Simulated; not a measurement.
# Tc (P6_3/mmc, 2 atoms in the cell): from the cell to its phonons, part 2 of 2

Wanted: phonon frequencies of Tc (P6_3/mmc, 2 atoms in the cell) and what follows from them.

DFT PBEsol, scalar-relativistic, plane waves, PAW.

So far. Step 3 (Relaxing to small forces for the phonons): The forces vanish by symmetry and the pressure is 0.000 GPa, within the tolerances set. The cell now holds 14.00 Å³/atom. Step 4 (Zone-centre response): Before it was imposed, the acoustic sum rule was missed by 6.9e-5 eV/Å². Small misses are needed for a sound result but don't prove that mesh and cutoff are converged. The lowest optical mode is real, 52.0 cm⁻¹. The relaxed cell has a = 2.724, c = 4.359 Å (conventional setting).

## (5) Response at finite wavevector

Stability and thermal properties need the whole zone. Linear response on a 3×3×2 q mesh gives force constants as far as a supercell of that size would.

input.yaml

```yaml
crystal:
  lattice:
    - [2.7236302753, 0.0, 0.0]
    - [-1.3618151377, 2.3587330089, 0.0]
    - [0.0, 0.0, 4.358823136]
  atoms:
    - { symbol: Tc, position: [0.3333333333, 0.6666666667, 0.25] }
    - { symbol: Tc, position: [0.6666666667, 0.3333333333, 0.75] }
kpoints:
  mp_grid: { grid: [21, 21, 12] }
hamiltonian:
  xc: pbesol
scf:
  occupations: { method: methfessel_paxton, width: 0.2 }
output:
  eigenvalues: true
phonons:
  method: dfpt
  qmesh: [3, 3, 2]
  temperatures: { t_max: 1000, t_step: 50 }
  qpath:
    path:
      - [[0.0, 0.0, 0.0], [0.5, 0.0, 0.0], [0.33333333, 0.33333333, 0.0], [0.0, 0.0, 0.0], [0.0, 0.0, 0.5], [0.5, 0.0, 0.5], [0.33333333, 0.33333333, 0.5], [0.0, 0.0, 0.5]]
      - [[0.5, 0.0, 0.5], [0.5, 0.0, 0.0]]
      - [[0.33333333, 0.33333333, 0.5], [0.33333333, 0.33333333, 0.0]]
    npoints: 10
```

On the command line:

```sh
$ dft run input.yaml --threads 8 --pin off --max-ram 15360MiB --backend cpu --events-out ev --progress --plain --runs-dir out
```

Numbers of over 12 decimals in the logs are rounded to 6 here.

What it wrote:

```text
[...]
Crystal: 2 atoms, lattice volume = 28.002 Å³
Basis set: ecut = 500 eV, 699 PW (Γ), exchange–correlation on 40×40×64 points (8 copies of the dense FFT grid, shifted against one another)
Bands: 19, of which v1, the nominal top of the filled ones, is band 15 counted from 1 (14 counted from 0)
Symmetry: 24 space group operations
k-points: 336 of 5292
[...]
SCF iter   1: F=—  HF=-10675.745859 eV  |F-HF|=—  |Δ(HF+E_count)|=         —  Δρ=6.12e-2  dr2=1.01e0  ethr=3.10e-3  ⟨swp⟩=4.9  Hψ=27339  notcnv=0
[...]
SCF iter   8: F=-10675.373501 eV  HF=-10675.373501 eV  |F-HF|=1.82e-12  |Δ(HF+E_count)|=    0.00e0  S|Δr|=    0.00e0  Δρ=5.35e-8  dr2=4.14e-13  ethr=1.00e-12  ⟨swp⟩=5.7  Hψ=27080  notcnv=0
SCF 1 converged in 8 iterations: F = -10675.373501 eV  dr2 = 4.14e-13
[...]
NSCF: frozen V_eff on 336 k-points
[...]
DFPT response loops at q = (0, 0, 0) (fractional): preconditioner auto → Kerker (q_TF=auto, 2.760 Å⁻¹) (partly filled bands, converged f_vac=0.000); β = 1.00, the filter's whole step (`scf.mixing.beta` (0.50) is not read by the response loops under this deck's `scf.mixing.preconditioner`; to damp them name `kerker` or `kerker_dos`, under which they read `scf.mixing.beta`, and type it under 1.00, their step now; both keys bind the ground state too); Broyden in place of MSR1
[...]
SCF converged after 8 iterations
[...]
Free energy (F): -10675.373501 eV
[...]
Internal energy: -10675.376455 eV  (E = F + TS)
E sigma→0 (E₀):  -10675.374239 eV
Entropy (-TS):   0.002955 eV (1.477 meV/atom)
Fermi energy:    22.793721 eV
[...]
--- Band table (eV; the first three rows and the last of 336) ---
  k-point 0: bands = [... 11 lower, 21.1885, 21.2871, 21.9422, 21.9422, 22.6531, 22.6531, 24.5337, 25.4285]
  k-point 1: bands = [... 11 lower, 21.1431, 21.2436, 21.8926, 21.8926, 22.7659, 22.7659, 24.2958, 25.4371]
  k-point 2: bands = [... 11 lower, 21.0484, 21.1228, 21.7581, 21.7581, 23.0584, 23.0584, 23.6742, 25.4446]
  k-point 335: bands = [... 11 lower, 19.4153, 20.9862, 20.9862, 22.6979, 22.6979, 25.5002, 25.5002, 32.3684]
--- Phonons (Γ-DFPT): 2 representative perturbations + reference (Σ response iterations 6) ---
  ASR residual: 7.054e-5 → 0.000e0 eV/Å²; symmetrization residual: 7.328e-10 eV/Å²
  ASR residual per site (eV/Å²): 7.05e-5 7.05e-5
  Γ frequencies (cm⁻¹): 0.00 0.00 0.00 52.04 145.77 145.77
--- Phonons (arbitrary-q DFPT): 6 irreducible q on the 3×3×2 mesh ---
  q = [0.0000, 0.0000, 0.0000] (star 1, of the zone-centre solve; hermiticity 1.92e-10, symmetrization 9.58e-11): -0.00 0.00 0.00 52.04 145.77 145.77
  q = [0.0000, 0.0000, -0.5000] (star 1, 2 solved perturbations in 1183 linear systems a pass and spin channel, the states on 847 of 5292 k-point pairs; hermiticity 3.19e-9, symmetrization 4.90e-7): 104.27 104.27 104.27 104.27 213.51 213.51
  q = [0.0000, 0.3333, 0.0000] (star 6, 3 solved perturbations on 1617 of 5292 k-point pairs; hermiticity 1.21e-6, symmetrization 7.64e-7): 117.97 125.47 151.80 183.52 211.93 219.85
[...]
sum rule: each row above includes the acoustic sum rule's correction from the zone centre's row sums; it moved no ω² by more than (0.44 cm⁻¹)²
  mesh force constants: q→R imaginary residual 0.00e0; ASR residual 7.054e-5 → 0.000e0 eV/Å²; symmetrization residual 8.882e-15 eV/Å²
  interpolated dispersion: 93 rows × 6 modes
  density of states and harmonic sums: on the 27×27×14 q-mesh, interpolated from the force constants of a 3×3×2 supercell (no non-analytic term)
  largest difference from the sums on the solved wave vectors: F 2.30e-2 eV, S 3.74e-5 and C_V 1.43e-5 eV/K
  zero-point energy: 0.062861 eV/cell   skipped modes (ω ≤ 0): 3   left out of the sums: 4.90e-5 of the cell's modes: C_V's classical limit lies that fraction below 3 k_B per atom; for a crystal, a wire or a layer, F and S can be off by more, and a phonons.interpolated_qmesh denser along its periods is the remedy for the sampling
```

Run time: 2.7 min. Hardware: 8 threads of Arm Neoverse V1, shared host; peak memory 2.8 GiB.

This step gave:

| Quantity | Value |
| --- | --- |
| sum-rule residual before enforcement | 7.05e-5 eV/Å² |
| lowest frequency on the path | 0 cm⁻¹ |
| highest frequency on the path or at a solved wavevector | 248.7 cm⁻¹ |
| mean frequency | 169 cm⁻¹ |
| Debye temperature (second moment) | 324 K |
| logarithmic mean frequency | 162.8 cm⁻¹ |
| lowest mode on the q mesh (acoustic modes at Γ apart) | 52.04 cm⁻¹ |
| zero-point energy per atom | 31.43 meV |
| heat capacity at 300 K | 23.55 J/(mol atoms K) |
| vibrational entropy at 300 K | 31.83 J/(mol atoms K) |

Frequencies (cm⁻¹) solved at each irreducible wavevector; negative means imaginary. Frequencies by wavevector, by row:

```csv
q in reciprocal lattice units,star,mode 1,mode 2,mode 3,mode 4,mode 5,mode 6
0 0 0,1,0,0,0,52,145.8,145.8
0 0 -0.5,1,104.3,104.3,104.3,104.3,213.5,213.5
0 0.3333 0,6,118,125.5,151.8,183.5,211.9,219.8
0 0.3333 -0.5,6,148.8,148.8,150.8,150.8,225.1,225.1
0.3333 0.3333 0,2,174.3,193.8,193.8,197.5,231.7,231.7
0.3333 0.3333 -0.5,2,63,63,202.6,202.6,224.3,224.3
```

Interpolated from a 3×3×2 q mesh, rough between the solved points. Phonon branches along the path, in cm⁻¹:

| point | branch 1 | branch 2 | branch 3 | branch 4 | branch 5 | branch 6 |
| --- | --- | --- | --- | --- | --- | --- |
| Γ | 0 | 0 | 0 | 52 | 146 | 146 |
| halfway | 100 | 103 | 148 | 149 | 174 | 197 |
| M | 132 | 144 | 155 | 216 | 238 | 246 |
| halfway | 158 | 159 | 175 | 210 | 235 | 240 |
| K | 174 | 194 | 194 | 198 | 232 | 232 |
| halfway | 121 | 124 | 156 | 157 | 191 | 204 |
| Γ | 0 | 0 | 0 | 52 | 146 | 146 |
| halfway | 57 | 57 | 135 | 135 | 150 | 156 |
| A | 104 | 104 | 104 | 104 | 214 | 214 |
| halfway | 136 | 136 | 160 | 160 | 210 | 210 |
| L | 123 | 123 | 160 | 160 | 245 | 245 |
| halfway | 98 | 98 | 180 | 180 | 237 | 237 |
| H | 63 | 63 | 203 | 203 | 224 | 224 |
| halfway | 143 | 143 | 161 | 161 | 212 | 212 |
| A | 104 | 104 | 104 | 104 | 214 | 214 |
| jump to L | 123 | 123 | 160 | 160 | 245 | 245 |
| halfway | 116 | 151 | 158 | 181 | 241 | 249 |
| M | 132 | 144 | 155 | 216 | 238 | 246 |
| jump to H | 63 | 63 | 203 | 203 | 224 | 224 |
| halfway | 142 | 142 | 187 | 202 | 230 | 230 |
| K | 174 | 194 | 194 | 198 | 232 | 232 |

The phonon branches as a text plot (rows in cm⁻¹):

```
    244 |       ***                       ***            ****
    233 |      *********                **   *   *            ***
    223 |     *         *              *      *** *          *
    212 |    ** ****     *        *****            ******   *
    202 |    * *    ****                      ***          * ****
    192 |     *     *** * *      *               *            * *
    181 |   *      ** **                     *    *       *    *
    171 |  * *    ******** *                *                   *
    161 | *      * *   **** *         ** ***       **    ***   *
    150 |******** *     * *****         *                 ***
    140 |      ***       *     **    *** *         * *   *  *
    130 |     ****        **    **                  * *    **
    119 |   ***                     **    **      *  *    *   *
    109 |  * *             *      ***       *         ****
     98 |  *              *       *              *
     88 |   *               *                *               *
     78 | *                **  * *
     67 |  *                   *              ***
     57 |*                  ***
     47 | *                  *  *
     36 |*
     26 |*                   * *
     16 |
      5 |                     *
         Γ      M    K        Γ   A       L    H       A|L M|H  K
```

The phonon density of states has structure finer than the step of the table below, so its rows give means over 10 cm⁻¹, whole bins alone (the curve runs from 1 to 249 cm⁻¹). Peaks (cm⁻¹: height): 145.0: 0.0662, 161.0: 0.0785, 209.0: 0.0336, 231.0: 0.0769.

Tetrahedra on a 27×27×14 mesh, mean over bins of 2 cm-1. Interpolated from a 3×3×2 q mesh, rough between the solved points. Table of phonon density of states by wavenumber; means over each step:

| wavenumber (cm⁻¹) | phonon density of states (1/cm⁻¹/cell) |
| --- | --- |
| 10 | 3.2e-5 |
| 20 | 1.7e-4 |
| 30 | 4.1e-4 |
| 40 | 7.8e-4 |
| 50 | 0.00131 |
| 60 | 0.00209 |
| 70 | 0.00362 |
| 80 | 0.00576 |
| 90 | 0.00843 |
| 100 | 0.0125 |
| 110 | 0.0201 |
| 120 | 0.0312 |
| 130 | 0.0449 |
| 140 | 0.0550 |
| 150 | 0.0591 |
| 160 | 0.0712 |
| 170 | 0.0435 |
| 180 | 0.0331 |
| 190 | 0.0276 |
| 200 | 0.0260 |
| 210 | 0.0277 |
| 220 | 0.0247 |
| 230 | 0.0606 |
| 240 | 0.0363 |

Second derivatives of the energy by pair, one row for each kind of neighbour of each atom listed. Each entry sums the pair over the periodic images of the supercell that the q mesh stands for, and in a polar crystal it holds the long-range dipole part too. Force constants by pair, by row:

```
atom  neighbour  distance (Å)  third of the trace (eV/Å²)  along the pair's line (eV/Å²)
 Tc1     itself             0                       10.97                              –
 Tc1         Tc         2.687                     -0.4251                         -1.603
 Tc1         Tc         2.724                     -0.8757                         -2.825
 Tc1         Tc         3.826                       0.102                         0.0276
 Tc1         Tc         4.359                     -0.1205                        -0.2755
 Tc1         Tc         4.697                      -0.129                        -0.1241
 Tc1         Tc         4.717                     -0.1582                        -0.0346
 Tc1         Tc          5.14                     -0.5025                          -1.11
 Tc1         Tc         6.423                      0.2256                         0.2987
 Tc2     itself             0                       10.97                              –
 Tc2         Tc         2.687                     -0.4251                         -1.603
 Tc2         Tc         2.724                     -0.8757                         -2.825
 Tc2         Tc         3.826                       0.102                         0.0276
 Tc2         Tc         4.359                     -0.1205                        -0.2755
 Tc2         Tc         4.697                      -0.129                        -0.1241
 Tc2         Tc         4.717                     -0.1582                        -0.0346
 Tc2         Tc          5.14                     -0.5025                          -1.11
 Tc2         Tc         6.423                      0.2256                         0.2987
```

Harmonic thermodynamic functions per atom, from the density of states. Interpolated from a 3×3×2 q mesh, rough between the solved points. Thermodynamic functions, by row:

```
T (K)  F_vib (meV/atom)  S (J/mol-atom/K)  C_V (J/mol-atom/K)
    0             31.43                 0                   0
   50             31.21             1.894               5.621
  100             28.41             9.228               15.59
  200             11.52             22.56               21.96
  300            -16.94             31.83               23.55
  400            -53.64             38.69               24.14
  500            -96.65             44.11               24.43
  600            -144.8             48.58               24.58
  700            -197.1             52.38               24.68
  800            -253.2             55.68               24.74
  900            -312.4             58.59               24.78
 1000            -374.5             61.21               24.81
```

Harmonic mean-square displacement, third of the trace. Interpolated from a 3×3×2 q mesh, rough between the solved points. Mean square displacements, by row:

```csv
T (K),Tc1 U_eq (Å²),Tc2 U_eq (Å²)
0,0.00111,0.00111
100,0.0015,0.0015
300,0.00351,0.00351
600,0.00682,0.00682
```

Symmetry leaves 6 wavevectors to solve. The lowest mode among them, the acoustic zeros apart, lies at Γ and is real, 52.0 cm⁻¹.

## (6) What came out

```json
{
  "space group after relaxation (within 0.01 Å)": "P6_3/mmc",
  "volume per atom": "14.0 Å³",
  "electronic character": "no gap on this mesh",
  "highest optical mode at the zone centre (no LO-TO term)": "146 cm⁻¹",
  "lowest optical zone-centre mode": "52.0 cm⁻¹",
  "lowest mode on the q mesh (acoustic modes at Γ apart)": "52.0 cm⁻¹",
  "highest frequency on the path or at a solved wavevector": "249 cm⁻¹",
  "zero-point energy per atom": "31.4 meV",
  "heat capacity at 300 K": "23.5 J/(mol atoms K)",
  "vibrational entropy at 300 K": "31.8 J/(mol atoms K)",
  "Debye temperature (second moment)": "324 K",
  "imaginary modes on the 3×3×2 q mesh": "none"
}
```

In words: The structure is a minimum as far as tested: no mode is imaginary at the 6 irreducible wavevectors of the 3×3×2 mesh, and the softest away from the acoustic zeros lies at 52 cm⁻¹. The optical modes at Γ span 52 to 146 cm⁻¹. The q mesh stands for a supercell only 8.2 Å across, so branches between the solved wavevectors are rough. With no gap, or one that is small against the smearing, the frequencies hang on the k mesh and the smearing, most of all near Kohn anomalies. These are harmonic frequencies at zero temperature: anharmonic shifts, linewidths and thermal expansion are left out.

[Logs are printed without paths, hosts, clocks, repeated set-up lines and the standing remarks that a program may print on its own settings, such as how far it seeks lower states.]

[Hosts, paths, dates, database ids (printed as entryN), source tags and the programs' standing remarks are cut or masked in the printed files.]
